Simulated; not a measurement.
# The substitutional impurity Cr_Ga in GaN (F-43m) at charge +1

Aim: the structure, spin and electronic states of Cr_Ga in GaN (F-43m) with charge +1. The model is a cell of 54 host atoms with 1 Ga taken out and 1 Cr put in.

Program: an electronic-structure code. Level of theory: plane-wave PAW DFT, r2SCAN; relaxation and single points of a defect supercell at fixed charge in a uniform background. Results are calculated unless marked as measured.

### Step 1. Set-up

The cell holds 54 atoms: 26 Ga, 27 N and 1 Cr. Cell: a = 9.542 Å, b = 9.542 Å, c = 9.542 Å, α = 60.0°, β = 60.0°, γ = 60.0°. It derives from GaN (space group F-43m). Nearest the centre at fractional (0.333, 0.667, 0.667): Cr35 at 0.00 Å, N30 at 1.95 Å, N18 at 1.95 Å, N34 at 1.95 Å, N36 at 1.95 Å, Ga33 at 3.18 Å, Ga17 at 3.18 Å, Ga29 at 3.18 Å. The cell carries charge +1.

Structure file:

```xyz
54
Lattice="0.0000 6.7473 6.7473 6.7473 0.0000 6.7473 6.7473 6.7473 0.0000" Properties=species:S:1:pos:R:3 pbc="T T T"
Ga    0.0000    0.0000    0.0000
N     1.1245    1.1245    1.1245
Ga    2.2491    2.2491    0.0000
N     3.3736    3.3736    1.1245
Ga    4.4982    4.4982    0.0000
N     5.6227    5.6227    1.1245
Ga    2.2491    0.0000    2.2491
N     3.3736    1.1245    3.3736
Ga    4.4982    2.2491    2.2491
N     5.6227    3.3736    3.3736
Ga    6.7473    4.4982    2.2491
N     7.8718    5.6227    3.3736
Ga    4.4982    0.0000    4.4982
N     5.6227    1.1245    5.6227
Ga    6.7473    2.2491    4.4982
N     7.8718    3.3736    5.6227
Ga    8.9964    4.4982    4.4982
N    10.1209    5.6227    5.6227
Ga    0.0000    2.2491    2.2491
N     1.1245    3.3736    3.3736
Ga    2.2491    4.4982    2.2491
N     3.3736    5.6227    3.3736
Ga    4.4982    6.7473    2.2491
N     5.6227    7.8718    3.3736
Ga    2.2491    2.2491    4.4982
N     3.3736    3.3736    5.6227
Ga    4.4982    4.4982    4.4982
N     5.6227    5.6227    5.6227
Ga    6.7473    6.7473    4.4982
N     7.8718    7.8718    5.6227
Ga    4.4982    2.2491    6.7473
N     5.6227    3.3736    7.8718
Ga    6.7473    4.4982    6.7473
N     7.8718    5.6227    7.8718
Cr    8.9964    6.7473    6.7473
N    10.1209    7.8718    7.8718
Ga    0.0000    4.4982    4.4982
N     1.1245    5.6227    5.6227
Ga    2.2491    6.7473    4.4982
N     3.3736    7.8718    5.6227
Ga    4.4982    8.9964    4.4982
N     5.6227   10.1209    5.6227
Ga    2.2491    4.4982    6.7473
N     3.3736    5.6227    7.8718
Ga    4.4982    6.7473    6.7473
N     5.6227    7.8718    7.8718
Ga    6.7473    8.9964    6.7473
N     7.8718   10.1209    7.8718
Ga    4.4982    4.4982    8.9964
N     5.6227    5.6227   10.1209
Ga    6.7473    6.7473    8.9964
N     7.8718    7.8718   10.1209
Ga    8.9964    8.9964    8.9964
N    10.1209   10.1209   10.1209
```

Known beforehand: the electronic dielectric constant, 6.00, and the static one, 10.56, computed on the host (DFPT, PBEsol, on the r2SCAN cell), and a cell off the functional's own equilibrium shifts the ionic part.

The cell's shortest repeat is 9.5 Å.

The total moment is held at 2 μB.

### Step 2. Relaxation, r2SCAN

Random displacements of about 0.05 Å break the site symmetry at the start, so that the relaxation can reach a distorted minimum if there is one. Forces are taken on a 2×2×2 shifted mesh. The cell holds 1 electron fewer than the neutral one, with a uniform background that keeps it neutral on the whole. The moment is locked at 2 μB to get this spin state; other moments, where tried, are runs of their own.

qp1_M2.relax/input.yaml reads:

```yaml
crystal:
  lattice:
    - [0.0, 6.74729083, 6.74729083]
    - [6.74729083, 0.0, 6.74729083]
    - [6.74729083, 6.74729083, 0.0]
  atoms:
    - { symbol: Ga, position: [0.0, 0.0, 0.0] }
    - { symbol: "N", position: [0.08333333, 0.08333333, 0.08333333] }
    - { symbol: Ga, position: [0.0, 0.0, 0.33333333] }
    - { symbol: "N", position: [0.08333333, 0.08333333, 0.41666667] }
    - { symbol: Ga, position: [0.0, 0.0, 0.66666667] }
    - { symbol: "N", position: [0.08333333, 0.08333333, 0.75] }
    - { symbol: Ga, position: [0.0, 0.33333333, 0.0] }
    - { symbol: "N", position: [0.08333333, 0.41666667, 0.08333333] }
    - { symbol: Ga, position: [0.0, 0.33333333, 0.33333333] }
    - { symbol: "N", position: [0.08333333, 0.41666667, 0.41666667] }
    - { symbol: Ga, position: [0.0, 0.33333333, 0.66666667] }
    - { symbol: "N", position: [0.08333333, 0.41666667, 0.75] }
    - { symbol: Ga, position: [0.0, 0.66666667, 0.0] }
    - { symbol: "N", position: [0.08333333, 0.75, 0.08333333] }
    - { symbol: Ga, position: [0.0, 0.66666667, 0.33333333] }
    - { symbol: "N", position: [0.08333333, 0.75, 0.41666667] }
    - { symbol: Ga, position: [0.0, 0.66666667, 0.66666667] }
    - { symbol: "N", position: [0.08333333, 0.75, 0.75] }
    - { symbol: Ga, position: [0.33333333, 0.0, 0.0] }
    - { symbol: "N", position: [0.41666667, 0.08333333, 0.08333333] }
    - { symbol: Ga, position: [0.33333333, 0.0, 0.33333333] }
    - { symbol: "N", position: [0.41666667, 0.08333333, 0.41666667] }
    - { symbol: Ga, position: [0.33333333, 0.0, 0.66666667] }
    - { symbol: "N", position: [0.41666667, 0.08333333, 0.75] }
    - { symbol: Ga, position: [0.33333333, 0.33333333, 0.0] }
    - { symbol: "N", position: [0.41666667, 0.41666667, 0.08333333] }
    - { symbol: Ga, position: [0.33333333, 0.33333333, 0.33333333] }
    - { symbol: "N", position: [0.41666667, 0.41666667, 0.41666667] }
    - { symbol: Ga, position: [0.33333333, 0.33333333, 0.66666667] }
    - { symbol: "N", position: [0.41666667, 0.41666667, 0.75] }
    - { symbol: Ga, position: [0.33333333, 0.66666667, 0.0] }
    - { symbol: "N", position: [0.41666667, 0.75, 0.08333333] }
    - { symbol: Ga, position: [0.33333333, 0.66666667, 0.33333333] }
    - { symbol: "N", position: [0.41666667, 0.75, 0.41666667] }
    - { symbol: Cr, position: [0.33333333, 0.66666667, 0.66666667], spin: 2.0 }
    - { symbol: "N", position: [0.41666667, 0.75, 0.75] }
    - { symbol: Ga, position: [0.66666667, 0.0, 0.0] }
    - { symbol: "N", position: [0.75, 0.08333333, 0.08333333] }
    - { symbol: Ga, position: [0.66666667, 0.0, 0.33333333] }
    - { symbol: "N", position: [0.75, 0.08333333, 0.41666667] }
    - { symbol: Ga, position: [0.66666667, 0.0, 0.66666667] }
    - { symbol: "N", position: [0.75, 0.08333333, 0.75] }
    - { symbol: Ga, position: [0.66666667, 0.33333333, 0.0] }
    - { symbol: "N", position: [0.75, 0.41666667, 0.08333333] }
    - { symbol: Ga, position: [0.66666667, 0.33333333, 0.33333333] }
    - { symbol: "N", position: [0.75, 0.41666667, 0.41666667] }
    - { symbol: Ga, position: [0.66666667, 0.33333333, 0.66666667] }
    - { symbol: "N", position: [0.75, 0.41666667, 0.75] }
    - { symbol: Ga, position: [0.66666667, 0.66666667, 0.0] }
    - { symbol: "N", position: [0.75, 0.75, 0.08333333] }
    - { symbol: Ga, position: [0.66666667, 0.66666667, 0.33333333] }
    - { symbol: "N", position: [0.75, 0.75, 0.41666667] }
    - { symbol: Ga, position: [0.66666667, 0.66666667, 0.66666667] }
    - { symbol: "N", position: [0.75, 0.75, 0.75] }
  host:
    repeats: [3, 3, 3]
    atoms:
      - { symbol: Ga, position: [0.0, 0.0, 0.0] }
      - { symbol: "N", position: [0.25, 0.25, 0.25] }
total_charge: 1
basis:
  ecutwfc: 500
  xc_grid: 2
hamiltonian:
  xc: r2scan
  pseudopotentials: { kind: paw, paw: { folder: soft_1 } }
kpoints:
  mp_grid: { grid: [2, 2, 2], shift: [0.5, 0.5, 0.5] }
magnetization:
  spin_polarized: true
  initial_magnetization: 2
  spin_locking: { lock_magnetization: hard }
scf:
  occupations: { method: fixed }
  max_iter: 100
output:
  forces: true
  charged_corrections:
    epsilon: 6.0
    static_epsilon: 10.56
    defect_position: [0.333333, 0.666667, 0.666667]
relax:
  f_tol: 0.02
  max_steps: 80
  random_displacement: { amplitude: 0.05, seed: 3150 }
checkpoint:
  write: "../qp1_M2.relax.run"
  compress: false
  write_wavefunctions: true
  write_every: 100000
```

Run with:

```console
dft run input.yaml --threads 4 --pin off --max-ram 15073MiB --backend cpu --events-out ev --progress --plain --runs-dir out
```

Numbers of over 12 decimals in the logs are rounded to 6 here.

The program printed:

```text
[... repeated set-up lines and file paths are left out, and long positions are rounded to six places ...]
Warning: This run holds its total moment fixed (magnetization.spin_locking.lock_magnetization: hard) and mixes its density by anderson or broyden (scf.mixing.algorithm, typed or taken by auto). [...]
Engine: dft, aarch64-unknown-linux-gnu
Pseudopotentials: kind: paw
Pseudopotential: Ga, paw, valence charge 13, recommended cutoff 500 eV (meta_gga), soft_1/Ga.paw
Pseudopotential: N, paw, valence charge 5, recommended cutoff 500 eV (meta_gga), soft_1/N.paw
Pseudopotential: Cr, paw, valence charge 14, recommended cutoff 500 eV (meta_gga), soft_1/Cr.paw
Functional definition: r2SCAN
  parameter k0 = 0.174
  parameter k1 = 0.065
  parameter a1 = 4.9479
  exchange = r2scan_x(k0 = k0, k1 = k1, a1 = a1)
  correlation = r2scan_c
Crystal: 54 atoms, lattice volume = 614.353 Å³
Basis set: ecut = 500 eV, 15593 PW (Γ), exchange–correlation on 144×144×144 points (8 copies of the dense FFT grid, shifted against one another)
Bands: 298, of which v1, the nominal top of the filled ones, is band 243 counted from 1 (242 counted from 0)
Symmetry: 1 space group operations
k-points: 4 of 8 (time reversal used)
Non-local potential: Ga, projectors of the file, l = 0: 2, l = 1: 2, l = 2: 3, l = 3: 1
Non-local potential: N, projectors of the file, l = 0: 2, l = 1: 2, l = 2: 1
Non-local potential: Cr, projectors of the file, l = 0: 3, l = 1: 2, l = 2: 3, l = 3: 1
PAW form: soft (Blöchl's): semilocal exchange-correlation on the pseudo side does not see the compensation charge
PAW frozen core: Ga, regenerated for the run's functional (the file was generated under x = pbe(κ = 0.804, μ = 0.219515), c = pbe(β = 0.066725))
PAW frozen core: N, regenerated for the run's functional (the file was generated under x = pbe(κ = 0.804, μ = 0.219515), c = pbe(β = 0.066725))
PAW frozen core: Cr, regenerated for the run's functional (the file was generated under x = pbe(κ = 0.804, μ = 0.219515), c = pbe(β = 0.066725))
PAW one-centre angular grid: Ga, 590 points (default); XC on 160 Gauss nodes
PAW one-centre angular grid: N, 302 points (default); XC on 160 Gauss nodes
PAW one-centre angular grid: Cr, 590 points (default); XC on 160 Gauss nodes
Initial density: superposition of atomic densities (chi_scale 0.1, normalization cell, long waves kept (reshape's long-wave potential 0.08 eV rms))
Starting moments: Σ|m| = 2 μB on 1 of 54 sites
Initial wavefunctions: pseudopotential atomic-orbital guess
Functional: x = r2scan, c = r2scan; τ floored in thin density (d = 2e-4 eV/Å³)
SCF iter   1: F=—  HF=-112378.278312 eV  |F-HF|=—  |Δ(HF+E_count)|=         —  Δρ=6.42e-2 (↑6.42e-2 ↓6.29e-2)  dr2=8.16e1  dr2_τ=2.05e0  dr2_m=2.91e-1  M=2.000 μB ∫|m|=2.260 μB  β_m=1.20  ethr=3.10e-3  ⟨swp⟩=4.9  Hψ=6288  notcnv=0  defer=395
preconditioner: auto → Resta (q_TF=auto, 2.624 Å⁻¹)  ε∞=4.5  [insulator: Δε(μ)=0.607 eV  Ē_g=17.549 eV  n_scr=168 (ndim 8)  ℏωp=32.8 eV  f_vac=0.000  ε∞_Penn≈4.5]
spin=Collinear: Resta preconditioning applied to the charge; magnetization (m = ρ↑ − ρ↓) channel mixes plain (no charge-response kernel on spin).
SCF iter   2: F=—  HF=-112365.197192 eV  |F-HF|=—  |Δ(HF+E_count)|=    1.31e1  Δρ=3.87e-2 (↑3.87e-2 ↓3.80e-2)  dr2=2.44e1  dr2_τ=1.54e-1  dr2_m=1.10e-1  M=2.000 μB ∫|m|=2.608 μB  β_m=1.20  ethr=3.10e-3  ⟨swp⟩=3.0  Hψ=4618  notcnv=0  defer=406  κ⁻¹=1.0e0(r=1)
SCF iter   3: F=—  HF=-112363.180087 eV  |F-HF|=—  |Δ(HF+E_count)|=    2.02e0  Δρ=2.25e-2 (↑2.25e-2 ↓2.21e-2)  dr2=7.48e0  dr2_τ=3.45e-2  dr2_m=4.50e-2  M=2.000 μB ∫|m|=2.703 μB  β_m=1.20  ethr=3.10e-3  ⟨swp⟩=2.5  Hψ=3500  notcnv=0  defer=408  κ⁻¹=1.8e-1(r=2)
SCF iter   4: F=—  HF=-112363.072961 eV  |F-HF|=—  |Δ(HF+E_count)|=   1.07e-1  Δρ=1.07e-2 (↑1.06e-2 ↓1.07e-2)  dr2=1.57e0  dr2_τ=1.54e-2  dr2_m=1.66e-3  M=2.000 μB ∫|m|=2.728 μB  β_m=1.20  ethr=1.54e-3  ⟨swp⟩=2.0  Hψ=2919  notcnv=0  defer=409  κ⁻¹=1.3e-2(r=3)
SCF iter   5: F=—  HF=-112362.981062 eV  |F-HF|=—  |Δ(HF+E_count)|=   9.19e-2  Δρ=3.91e-3 (↑3.91e-3 ↓3.69e-3)  dr2=2.58e-1  dr2_τ=2.30e-3  dr2_m=1.91e-3  M=2.000 μB ∫|m|=2.656 μB  β_m=1.20  ethr=3.23e-4  ⟨swp⟩=2.0  Hψ=3074  notcnv=0  defer=408  κ⁻¹=4.5e-3(r=4)
SCF iter   6: F=—  HF=-112363.004968 eV  |F-HF|=—  |Δ(HF+E_count)|=   2.39e-2  Δρ=2.16e-3 (↑2.16e-3 ↓2.07e-3)  dr2=4.83e-2  dr2_τ=3.19e-4  dr2_m=2.40e-4  M=2.000 μB ∫|m|=2.653 μB  β_m=1.20  ethr=5.32e-5  ⟨swp⟩=3.5  Hψ=3968  notcnv=0  defer=420  κ⁻¹=4.9e-4(r=5)
SCF iter   7: F=—  HF=-112363.031126 eV  |F-HF|=—  |Δ(HF+E_count)|=   2.62e-2  Δρ=1.39e-3 (↑1.37e-3 ↓1.39e-3)  dr2=2.04e-2  dr2_τ=1.11e-4  dr2_m=3.05e-5  M=2.000 μB ∫|m|=2.660 μB  β_m=1.20  ethr=9.95e-6  ⟨swp⟩=2.5  Hψ=3947  notcnv=0  defer=424  κ⁻¹=1.4e-4(r=6)
SCF iter   8: F=—  HF=-112363.042935 eV  |F-HF|=—  |Δ(HF+E_count)|=   1.18e-2  Δρ=3.41e-4 (↑3.36e-4 ↓3.41e-4)  dr2=2.01e-3  dr2_τ=1.66e-5  dr2_m=2.25e-5  M=2.000 μB ∫|m|=2.663 μB  β_m=1.20  ethr=4.20e-6  ⟨swp⟩=2.1  Hψ=3934  notcnv=0  defer=424  κ⁻¹=1.9e-5(r=7)
SCF iter   9: F=—  HF=-112363.042878 eV  |F-HF|=—  |Δ(HF+E_count)|=   5.66e-5  Δρ=1.20e-4 (↑1.06e-4 ↓1.20e-4)  dr2=1.13e-4  dr2_τ=2.19e-6  dr2_m=6.51e-6  M=2.000 μB ∫|m|=2.652 μB  β_m=1.20  ethr=4.13e-7  ⟨swp⟩=2.0  Hψ=4344  notcnv=0  defer=417  κ⁻¹=4.6e-6(r=8)
[...]
relax step   4: F+E_penalty+E_count = -112364.78622183 eV  Δ(F+E_penalty+E_count) = -2.368e-3 eV  max|allowed force component| = 7.241e-3 eV/Å  Δτ_max = 0.0055 Å  (9 SCF iters, accepted)
NSCF: frozen V_eff on 4 k-points
the band table was solved once a step of the walk had ended and its energy, with any forces and stress, was formed, with the checks that follow a solve (9188 applications of the Hamiltonian). They found nothing against the state; [...]
iter 1 solved again at ethr=3.19e-12 eV; its pass at ethr=3.10e-3 eV (dr2=1.55e-8 eV) is discarded
SCF iter   1: F=—  HF=-112364.786222 eV  |F-HF|=—  |Δ(HF+E_count)|=         —  Δρ=9.38e-7 (↑9.38e-7 ↓9.27e-7)  dr2=1.55e-8  dr2_τ=1.41e-10  dr2_m=1.44e-10  M=2.000 μB ∫|m|=2.402 μB  β_m=1.20  ethr=3.19e-12  ⟨swp⟩=3.0  Hψ=8544  notcnv=0
SCF iter   2: F=-112364.786222 eV  HF=-112364.786222 eV  |F-HF|=1.83e-8  |Δ(HF+E_count)|=   1.92e-8  Δρ=7.32e-7 (↑7.29e-7 ↓7.32e-7)  dr2=1.01e-8  dr2_τ=5.18e-11  dr2_m=3.73e-12  M=2.000 μB ∫|m|=2.402 μB  ethr=3.18e-12  ⟨swp⟩=2.0  Hψ=4360  notcnv=0
SCF 5 converged in 2 iterations: F = -112364.786222 eV  dr2 = 1.01e-8
NSCF: frozen V_eff on 4 k-points
the band table was solved once a step of the walk had ended and its energy, with any forces and stress, was formed, with the checks that follow a solve (7125 applications of the Hamiltonian). They found nothing against the state; [...]
SCF converged after 2 iterations
Stability not checked: this state was not tested for a lower state beside it, because the mixer in use, unlike msr1, does not test its closes by its own steps (another_mixer; see scf.mixing.algorithm and scf.lower_state_search)
Magnetization: 2.0000 μB (244.0000 up, 242.0000 down)
Absolute magnetization: 2.4019 μB (∫|ρ↑−ρ↓|, with the PAW one-centre terms)
Spin contamination: 0.0367 ħ² per cell (⟨S²⟩ above its minimum at these occupations)
Per-site moments (μB) at R_I (Å): [(-3.331838430243091e-5, 0.801907), (-3.6091404376227995e-5, 0.800452), (-3.410364514652697e-5, 0.801935), [... 51 left out ...]
Free energy (F): -112364.786222 eV
Harris-Foulkes:  -112364.786222 eV  (|F-HF|=1.83e-8)
Internal energy: -112364.786222 eV  (E = F + TS)
E sigma→0 (E₀):  -112364.786222 eV
Fermi energy:    9.698801 (↑ 9.698801, ↓ 9.350842) eV
--- Per-component energies (eV) ---
  E_band       = -657.320421
  E_kinetic    = 6662.796466
  E_local      = -38422.626210  (includes V_loc(G=0)·N_el)
  E_nonlocal   = -1300.935993
  E_hartree    = 24057.982191
  E_xc         = -3170.308397
  E_vxc        = -3869.652855  (∫ρ·V_xc dr)
  E_paw        = -57034.053200  (= ΣΔE_a)
  E_vpaw       = -12056.245598  (= ΣTr[D̂ρ^β])
  E_aug_tail   = 0.000770  (compensation charges beyond the density's cutoff)
  E_vtau       = 213.378199  (kinetic-family band-sum trace: ∫τ·v_τ [+ j·A + Jᵃ·Aᵃ] dr)
  E_ewald      = -43139.591574
  E_core_change = -18.050275  (= ΣΔE_core)
  E_smearing   = -0.000000  (= −TS)
  E_closure    = 0.000000  (closes the sum)
  E_deformation_potential = 18.130145  (in the stress; not in F)
  Σ components = -112364.786222   (vs F -112364.786222, Δ=0.00e0)
--- Forces (eV/Å), atoms counted from 1 ---
  atom   1  Ga     0.00035826     0.00145658    -0.00054122
  atom   2  N      0.00011289    -0.00007042     0.00019380
  [... 14 atoms left out ...]
  atom  17  Ga     0.00067907    -0.00184131     0.00043040
  atom  18  N      0.00101279    -0.00375796    -0.00342459
  [... 6 atoms left out ...]
  atom  25  Ga    -0.00093487     0.00115436    -0.00358320
  [... 3 atoms left out ...]
  atom  29  Ga    -0.00105878    -0.00171659    -0.00170321
  atom  30  N     -0.00547167     0.00176277    -0.00405190
  [... 2 atoms left out ...]
  atom  33  Ga    -0.00101643     0.00005634     0.00004384
  atom  34  N     -0.00378112    -0.00474517     0.00284594
  atom  35  Cr     0.00719984     0.00686978     0.00513895
  atom  36  N     -0.00065845    -0.00147102    -0.00050728
  [... 10 atoms left out ...]
  atom  47  Ga     0.00019643     0.00262382    -0.00014212
  [... 7 atoms left out ...]
  max |Σ_I F_I| component: 8.01e-3 eV/Å
--- Charged-cell corrections in eV (Makov–Payne, q = +1.000 e, ε = 10.560) ---
  F (periodic)     = -112364.786222  (uncorrected; the corrections below are reported, never added to it)
  E_corr1          = +0.231646  (monopole, q²α_M/2εL)
  F Makov-Payne    = -112364.554576  (F + E_corr1; no measured alignment; for a localised charge, not one spread in a band: unchecked)
  no potential alignment in this run, which stands beside a crystal: run the host's input off dft write-host-input, and read the two finished runs by dft place-levels (neither reads a slab, a wire or a sheet, whose cell leaves a vacuum)
--- Band table (eV; the first three rows and the last of 8) ---
  k-point 0 ↑: bands = ["-65.7381", "-35.9303", "-35.9296", "-35.9296", [... 290 left out ...] "18.6679", "18.8447", "18.8448", "18.9202"]
  k-point 1 ↑: bands = ["-65.7381", "-35.9303", "-35.9296", "-35.9296", [... 290 left out ...] "18.4823", "18.5791", "18.6254", "18.6841"]
  [... further k-points left out ...]
--- Relaxed structure (4 steps of the walk, 4 accepted, 0 SCFs on fresh bases) ---
  F+E_penalty+E_count = -112364.78622183 eV   max|allowed force component| = 7.241e-3 eV/Å
  atoms:
    - { symbol: Ga, position: [-0.001009, -0.000362, 0.001589] }
    - { symbol: N, position: [0.082783, 0.082499, 0.084471] }
    [... 14 atoms left out ...]
    - { symbol: Ga, position: [-0.000381, 0.664318, 0.666366] }
    - { symbol: N, position: [0.091051, 0.746376, 0.748396] }
    [... 6 atoms left out ...]
    - { symbol: Ga, position: [0.331366, 0.332629, 0.003920] }
    [... 3 atoms left out ...]
    - { symbol: Ga, position: [0.331369, 0.332598, 0.666370] }
    - { symbol: N, position: [0.413392, 0.424055, 0.748401] }
    [... 2 atoms left out ...]
    - { symbol: Ga, position: [0.331352, 0.664329, 0.334626] }
    - { symbol: N, position: [0.413387, 0.746357, 0.426077] }
    - { symbol: Cr, position: [0.332815, 0.665806, 0.667822] }
    - { symbol: N, position: [0.413366, 0.746353, 0.748394] }
    [... 10 atoms left out ...]
    - { symbol: Ga, position: [0.668930, 0.332569, 0.666339] }
    [... 7 atoms left out ...]
```

It took 10 min on 4 threads of Arm Neoverse V1, shared host; peak memory 6.1 GiB.

The steps of the relaxation:

```csv
step,energy less that of the first step (eV),largest force component (eV/Å)
1,0.0000,1.9405
2,-1.2918,1.0132
3,-1.7405,0.0764
4,-1.7428,0.0072
```

The atoms that moved most (Å, from the sites as typed, ahead of the random displacement, the mean shift of all atoms taken out):

```csv
atom,dx,dy,dz,length
N36,-0.037,-0.037,-0.037,0.065
N34,0.037,0.037,-0.037,0.064
N30,0.037,-0.037,0.037,0.064
N18,-0.037,0.037,0.037,0.064
Ga31,0.009,0.009,-0.020,0.024
Ga23,0.009,-0.020,0.009,0.024
Ga53,-0.020,0.009,0.009,0.024
Ga25,0.020,0.009,-0.009,0.023
```

The largest force component ends at 0.0072 eV/Å, within the tolerance of 0.02 eV/Å. The energy fell by 1.74 eV, counted from the randomly displaced start.

Neighbours of Cr35 at the end:

```csv
atom,distance (Å)
N36,1.883
N34,1.883
N30,1.884
N18,1.884
Ga53,3.193
Ga23,3.193
Ga25,3.193
Ga5,3.193
Ga51,3.193
Ga21,3.193
Ga13,3.193
Ga29,3.193
Ga33,3.193
Ga17,3.193
Ga31,3.194
Ga47,3.194
```

[end of part 1 of 2]

[Logs are printed without paths, hosts, clocks, repeated set-up lines and the standing remarks that a program may print on its own settings, such as how far it seeks lower states.]

[Hosts, paths, dates, database ids (printed as entryN), source tags and the programs' standing remarks are cut or masked in the printed files.]

[A defect's name tells the site on which it was built; relaxed atoms can leave that site.]

[For some hosts the program warned that the k-mesh of the response run may be too coarse for force constants and the static dielectric constant; such warnings are not shown here.]
